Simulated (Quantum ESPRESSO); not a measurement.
A computed Cl K-edge spectrum of one site in a crystal of Cl and Zr, with its zero at a photon energy of about 2814.1 eV (raw 2832.0 eV, less 17.9 eV of added terms; PBEsol puts this hole about 5 eV below PBE, itself good to a few eV). Method: Quantum ESPRESSO XSpectra, PBEsol, excited-electron core hole (neutral cell) in a small cell, dipole transitions, broadening that rises with energy.

Energy from the energy zero of the input (xe0, at the border of filled and empty states); intensity scaled to a mean of 1 over the first 20 eV:

```tsv
E (eV)	intensity
-2.00	0.04
-1.25	0.07
-0.50	0.12
0.25	0.41
1.00	0.80
1.75	0.95
2.50	1.40
3.25	1.13
4.00	0.66
4.75	0.69
5.50	1.13
6.25	1.29
7.00	1.14
7.75	1.29
8.50	1.30
9.25	1.19
10.00	1.00
10.75	0.89
11.50	0.85
12.25	0.83
13.00	0.85
13.75	0.86
14.50	0.89
15.25	0.94
16.00	0.99
16.75	1.03
17.50	1.08
18.25	1.11
19.00	1.13
19.75	1.13
20.50	1.11
21.25	1.08
22.00	1.07
22.75	1.07
23.50	1.07
24.25	1.08
25.00	1.08
25.75	1.09
26.50	1.08
27.25	1.08
28.00	1.07
28.75	1.06
29.50	1.05
30.25	1.03
31.00	1.02
31.75	1.00
```

Q: What surroundings does the absorber have?

A K edge sees empty p states; the first features are Cl p mixed into the empty d states of the Zr neighbours, and the broad ones above probably into the cations' higher empty bands. It is atom 3 of ZrCl (P-3m1), with 3 Zr at 2.64 Å (pyramidal, site symmetry 3m). Its main maxima below 24 eV lie at 2.4 eV (1.41), 6.0 eV (1.35), 8.2 eV (1.33) and 19.2 eV (1.14). A near-edge spectrum doesn't fix the structure by itself; it is matched against candidates. The unit cell's mesh shows no gap over 0.35 eV. That is right for a metallic compound; for a small-gap or correlated insulator it would be the fault of the functional or of the assumed magnetic order, and the hole would be screened too well. The holes are only 5.8 Å apart, so the shape is probably not converged with cell size; no larger cell was run here. Lifetime broadening is put in by hand, and intensities beyond about 20 eV depend on it and on the partial waves. The structure is a computed Materials Project entry and may be a hypothetical form.

Run times and hardware (PBEsol, ZrCl, cutoff 51 Ry), on shared hosts:

| program | run | atoms | k-mesh | core hole | hardware | wall time |
| --- | --- | --- | --- | --- | --- | --- |
| Quantum ESPRESSO's pw.x | SCF | 4 | 9×9×3 | – | 4 MPI ranks of AMD EPYC 7571 | 40 s |
| Quantum ESPRESSO's pw.x | SCF | 12 | 5×5×3 | XCH | 4 MPI ranks of AMD EPYC 7571 | 2.9 min |
| Quantum ESPRESSO's xspectra.x | a stored spectrum broadened anew | 12 | 6×6×3 | XCH | 1 thread of AMD EPYC 7571 | 5.9 s |

Each time is that of one step. Some steps read the files of earlier runs, which need not all be listed here.

[Banner, clock and machine lines of the logs are left out without a mark of their own.]

[Logs are printed without paths, hosts, clocks, repeated set-up lines and the standing remarks that a program may print on its own settings, such as how far it seeks lower states.]

[Hosts, paths, dates, database ids (printed as entryN), source tags and the programs' standing remarks are cut or masked in the printed files.]

[Lists of maxima count a maximum above −3 eV only where it reaches 4 % of the highest in the window and stands out from its surroundings by 2 % of it (1.5 % where it reaches 55 %); shoulders and weaker maxima are passed over, and of the rest the first, up to two pre-edge ones and the few strongest are named.]

[This study's Quantum ESPRESSO runs used version 7.5.]
